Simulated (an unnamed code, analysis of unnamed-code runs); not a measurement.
# ScOF (P2_1/c): the host for defect calculations, part 2 of 2

Aim: the runs on the perfect crystal ScOF (P2_1/c) that a defect calculation needs first.

unnamed code; plane-wave PAW DFT, PBEsol; single point of the host's primitive cell on a dense mesh (the session's first sound run).

So far: The starting structure; Primitive cell on a dense mesh; Self-consistent run; Defect free supercell relaxed from its symmetric sites.

**5. Defect free supercell relaxed from displaced atoms**

This step: plane-wave PAW DFT, PBEsol; relaxation of the defect-free supercell from random displacements, a test of the host's stability (unnamed code).

pristine.rattled/input.yaml reads:

```yaml
crystal:
  lattice:
    - [-0.899249505, 5.1244897808, 5.1352937698]
    - [4.2545133886, 0.0, 5.1297128978]
    - [5.1537628936, 5.1244897808, -0.005580872]
  atoms:
    - { symbol: Sc, position: [0.0341632625, 0.2538713985, 0.4378573216] }
    - { symbol: Sc, position: [0.5341632625, 0.7538713985, 0.9378573216] }
    - { symbol: Sc, position: [0.4378573216, 0.7741080175, 0.5341632625] }
    - { symbol: Sc, position: [0.9378573216, 0.2741080175, 0.0341632625] }
    - { symbol: Sc, position: [0.4658367375, 0.2461286015, 0.0621426784] }
    - { symbol: Sc, position: [0.9658367375, 0.7461286015, 0.5621426784] }
    - { symbol: Sc, position: [0.0621426784, 0.7258919825, 0.9658367375] }
    - { symbol: Sc, position: [0.5621426784, 0.2258919825, 0.4658367375] }
    - { symbol: O, position: [0.107224651, 0.9047188922, 0.6389819877] }
    - { symbol: O, position: [0.607224651, 0.4047188922, 0.1389819877] }
    - { symbol: O, position: [0.1389819877, 0.3490744691, 0.107224651] }
    - { symbol: O, position: [0.6389819877, 0.8490744691, 0.607224651] }
    - { symbol: O, position: [0.392775349, 0.5952811078, 0.8610180123] }
    - { symbol: O, position: [0.892775349, 0.0952811078, 0.3610180123] }
    - { symbol: O, position: [0.3610180123, 0.1509255309, 0.392775349] }
    - { symbol: O, position: [0.8610180123, 0.6509255309, 0.892775349] }
    - { symbol: F, position: [0.0217943684, 0.6372655545, 0.3054678031] }
    - { symbol: F, position: [0.5217943684, 0.1372655545, 0.8054678031] }
    - { symbol: F, position: [0.3054678031, 0.5354722739, 0.5217943684] }
    - { symbol: F, position: [0.8054678031, 0.0354722739, 0.0217943684] }
    - { symbol: F, position: [0.4782056316, 0.8627344455, 0.1945321969] }
    - { symbol: F, position: [0.9782056316, 0.3627344455, 0.6945321969] }
    - { symbol: F, position: [0.1945321969, 0.9645277261, 0.9782056316] }
    - { symbol: F, position: [0.6945321969, 0.4645277261, 0.4782056316] }
basis:
  ecutwfc: 420
  xc_grid: 2
hamiltonian:
  xc: pbesol
kpoints:
  mp_grid: { grid: [1, 1, 1] }
scf:
  occupations: { method: fermi_dirac, width: 0.01 }
  max_iter: 80
output:
  forces: true
relax:
  f_tol: 0.01
  max_steps: 120
  random_displacement: { amplitude: 0.08, seed: 57 }
checkpoint:
  write: "../pristine.rattled.run"
  compress: false
  write_wavefunctions: false
  write_every: 100000
```

Launch:

```bash
$ dft run input.yaml --threads 4 --pin off --max-ram 7536MiB --backend cpu --events-out ev --progress --plain --runs-dir out
```

Numbers of over 12 decimals in the logs are rounded to 6 here.

Log:

```text
[...]
Crystal: 24 atoms, lattice volume = 271.199 Å³
Basis set: ecut = 420 eV, 5315 PW (Γ), exchange–correlation on 100×90×100 points (8 copies of the dense FFT grid, shifted against one another)
Bands: 120, of which v1, the nominal top of the filled ones, is band 96 counted from 1 (95 counted from 0)
Symmetry: 1 space group operations
k-points: 1
[...]
SCF iter   1: F=—  HF=-27828.978534 eV  |F-HF|=—  |Δ(HF+E_count)|=         —  Δρ=1.58e-2  dr2=4.79e-1  ethr=1.77e-3  ⟨swp⟩=4.0  Hψ=427  notcnv=0  defer=7
[...]
SCF iter   8: F=-27828.856630 eV  HF=-27828.856630 eV  |F-HF|=7.93e-8  |Δ(HF+E_count)|=   9.50e-9  Δρ=6.10e-6  dr2=1.28e-7  ethr=1.30e-9  ⟨swp⟩=4.0  Hψ=294  notcnv=0
SCF 1 converged in 8 iterations: F = -27828.856630 eV  dr2 = 1.28e-7
[...]
relax step   1: F+E_penalty+E_count = -27828.85662983 eV  Δ(F+E_penalty+E_count) = +0.000e0 eV  max|allowed force component| = 1.658e0 eV/Å  Δτ_max = 0.0000 Å  (8 SCF iters, dr2 threshold 2.50e-6 eV, accepted)
[...]
relax step   2: F+E_penalty+E_count = -27829.49816508 eV  Δ(F+E_penalty+E_count) = -6.415e-1 eV  max|allowed force component| = 6.238e-1 eV/Å  Δτ_max = 0.1169 Å  (6 SCF iters, dr2 threshold 1.00e-4 eV, accepted)
relax step   3: F+E_penalty+E_count = -27829.72203727 eV  Δ(F+E_penalty+E_count) = -2.239e-1 eV  max|allowed force component| = 5.504e-2 eV/Å  Δτ_max = 0.1831 Å  (6 SCF iters, dr2 threshold 2.43e-5 eV, accepted)
relax step   4: F+E_penalty+E_count = -27829.72702905 eV  Δ(F+E_penalty+E_count) = -4.992e-3 eV  max|allowed force component| = 1.100e-2 eV/Å  Δτ_max = 0.0323 Å  (6 SCF iters, dr2 threshold 1.89e-7 eV, accepted)
SCF iter   1: F=—  HF=-27829.727212 eV  |F-HF|=—  |Δ(HF+E_count)|=         —  Δρ=3.08e-4  dr2=1.13e-4  ethr=5.21e-7  ⟨swp⟩=2.0  Hψ=217  notcnv=0  defer=17
[...]
SCF iter   5: F=-27829.727101 eV  HF=-27829.727101 eV  |F-HF|=4.00e-10  |Δ(HF+E_count)|=   1.20e-8  Δρ=2.82e-6  dr2=1.11e-8  ethr=5.21e-11  ⟨swp⟩=4.0  Hψ=321  notcnv=0
SCF 5 converged in 5 iterations: F = -27829.727101 eV  dr2 = 1.11e-8
relax step   5: F+E_penalty+E_count = -27829.72710056 eV  Δ(F+E_penalty+E_count) = -7.151e-5 eV  max|allowed force component| = 1.082e-3 eV/Å  Δτ_max = 0.0026 Å  (5 SCF iters, accepted)
SCF converged after 5 iterations
Free energy (F): -27829.727101 eV
[...]
Internal energy: -27829.727101 eV  (E = F + TS)
E sigma→0 (E₀):  -27829.727101 eV
Fermi energy:    9.667093 eV
[...]
--- Forces (eV/Å), atoms counted from 1 ---
  atom   1  Sc     0.00036541    -0.00040352    -0.00013197
  atom   2  Sc     0.00074165    -0.00028337     0.00001095
  atom   3  Sc    -0.00062787    -0.00045931     0.00033706
  atom   4  Sc    -0.00033141    -0.00024775    -0.00000967
  atom   5  Sc    -0.00049584     0.00048181     0.00013069
  atom   6  Sc    -0.00071905     0.00046490     0.00013036
  atom   7  Sc     0.00042467     0.00022509    -0.00032291
  atom   8  Sc     0.00065041     0.00018619    -0.00013065
  atom   9  O     -0.00069682    -0.00026237    -0.00060904
  atom  10  O     -0.00092286    -0.00022462    -0.00043578
  atom  11  O      0.00102084     0.00009125     0.00048809
  atom  12  O      0.00065118     0.00043465     0.00077219
  atom  13  O      0.00108216     0.00008632     0.00054787
  atom  14  O      0.00086459     0.00014237     0.00056178
  atom  15  O     -0.00087776    -0.00012607    -0.00067178
  atom  16  O     -0.00104965    -0.00002203    -0.00033825
  atom  17  F     -0.00016089    -0.00023334     0.00009480
  atom  18  F     -0.00031954    -0.00017527    -0.00008442
  atom  19  F      0.00043079    -0.00049465    -0.00008049
  atom  20  F     -0.00009872    -0.00026586     0.00011972
  atom  21  F      0.00022367     0.00006396     0.00000431
  atom  22  F      0.00019029     0.00014584    -0.00005457
  atom  23  F     -0.00006229     0.00034024     0.00006271
  atom  24  F     -0.00029115     0.00052194    -0.00036429
  max |Σ_I F_I| component: 2.67e-5 eV/Å
--- Relaxed structure (5 steps of the walk, 5 accepted, 0 SCFs on fresh bases) ---
  F+E_penalty+E_count = -27829.72710056 eV   max|allowed force component| = 1.082e-3 eV/Å
  atoms:
    - { symbol: Sc, position: [0.036072, 0.256103, 0.436718] }
    - { symbol: Sc, position: [0.536069, 0.756096, 0.936720] }
    - { symbol: Sc, position: [0.438939, 0.778344, 0.533850] }
    - { symbol: Sc, position: [0.938939, 0.278348, 0.033848] }
    - { symbol: Sc, position: [0.467516, 0.249767, 0.062426] }
    - { symbol: Sc, position: [0.967511, 0.749774, 0.562430] }
    - { symbol: Sc, position: [0.064648, 0.727525, 0.965297] }
    - { symbol: Sc, position: [0.564648, 0.227524, 0.465294] }
    - { symbol: O, position: [0.109168, 0.907979, 0.638251] }
    - { symbol: O, position: [0.609167, 0.407980, 0.138251] }
    - { symbol: O, position: [0.140471, 0.351837, 0.106943] }
    - { symbol: O, position: [0.640462, 0.851842, 0.606949] }
    - { symbol: O, position: [0.394422, 0.597883, 0.860893] }
    - { symbol: O, position: [0.894419, 0.097890, 0.360897] }
    - { symbol: O, position: [0.363116, 0.154033, 0.392199] }
    - { symbol: O, position: [0.863111, 0.654035, 0.892203] }
    - { symbol: F, position: [0.042976, 0.638891, 0.301252] }
    - { symbol: F, position: [0.542973, 0.138904, 0.801243] }
    - { symbol: F, position: [0.303477, 0.524119, 0.540749] }
    - { symbol: F, position: [0.803464, 0.024116, 0.040765] }
    - { symbol: F, position: [0.460614, 0.866976, 0.197894] }
    - { symbol: F, position: [0.960618, 0.366974, 0.697899] }
    - { symbol: F, position: [0.200115, 0.981745, 0.958390] }
    - { symbol: F, position: [0.700126, 0.481770, 0.458372] }
```

It took 2.6 s on 4 threads of Intel Xeon 6975P-C (Granite Rapids), shared host; peak memory 0.62 GiB.

Relaxation path:

```
step  energy less that of the first step (eV)  largest force component (eV/Å)
   1                                   0.0000                          1.6583
   2                                  -0.6415                          0.6238
   3                                  -0.8654                          0.0550
   4                                  -0.8704                          0.0110
   5                                  -0.8705                          0.0011
```

The atoms that moved most (Å, from the sites as typed, ahead of the random displacement, the mean shift of all atoms taken out):

```
atom      dx      dy      dz  length
 F24  -0.043  -0.080   0.093   0.130
 F20   0.043   0.080  -0.093   0.130
 F17  -0.043   0.080   0.093   0.130
 F18  -0.043   0.080   0.093   0.130
 F21   0.043  -0.080  -0.093   0.130
 F23  -0.043  -0.080   0.093   0.130
 F19   0.043   0.080  -0.093   0.130
 F22   0.043  -0.080  -0.093   0.130
```

Final coordinates:

```
Sc O F
1.0
    -0.89925    5.12449    5.13529
     4.25451    0.00000    5.12971
     5.15376    5.12449   -0.00558
Sc O F
8 8 8
Direct
  0.03607 0.25610 0.43672
  0.53607 0.75610 0.93672
  0.43894 0.77834 0.53385
  0.93894 0.27835 0.03385
  0.46752 0.24977 0.06243
  0.96751 0.74977 0.56243
  0.06465 0.72752 0.96530
  0.56465 0.22752 0.46529
  0.10917 0.90798 0.63825
  0.60917 0.40798 0.13825
  0.14047 0.35184 0.10694
  0.64046 0.85184 0.60695
  0.39442 0.59788 0.86089
  0.89442 0.09789 0.36090
  0.36312 0.15403 0.39220
  0.86311 0.65404 0.89220
  0.04298 0.63889 0.30125
  0.54297 0.13890 0.80124
  0.30348 0.52412 0.54075
  0.80346 0.02412 0.04077
  0.46061 0.86698 0.19789
  0.96062 0.36697 0.69790
  0.20012 0.98175 0.95839
  0.70013 0.48177 0.45837
```

The relaxation ends 36 meV an atom lower than the displaced start, with a largest force component of 0.0011 eV/Å.

**6. Outcome**

```
supercell relaxed in its symmetry less the displaced and relaxed one : 0.000 eV
energy an atom at the zone centre alone less that on the dense mesh  : 0.019 eV
```

Step 4: First to last step the energy falls by 0.067 eV; the largest move, 0.13 Å, is that of F17 and 7 other atoms alike. Step 5: The energy fell by 0.870 eV from the randomly displaced start; against the sites as typed, F24 ends farthest off, by 0.13 Å, once the mean shift is taken out. The displaced cell ends within 0.01 eV of the symmetric one relaxed in its symmetry, so no lower structure shows in this supercell. All at zero temperature.

[Logs are printed without paths, hosts, clocks, repeated set-up lines and the standing remarks that a program may print on its own settings, such as how far it seeks lower states.]

[Hosts, paths, dates, database ids (printed as entryN), source tags and the programs' standing remarks are cut or masked in the printed files.]

[Runs of the host that timed out are not shown.]

[For some hosts the program warned that the k-mesh of the response run may be too coarse for force constants and the static dielectric constant; such warnings are not always shown.]
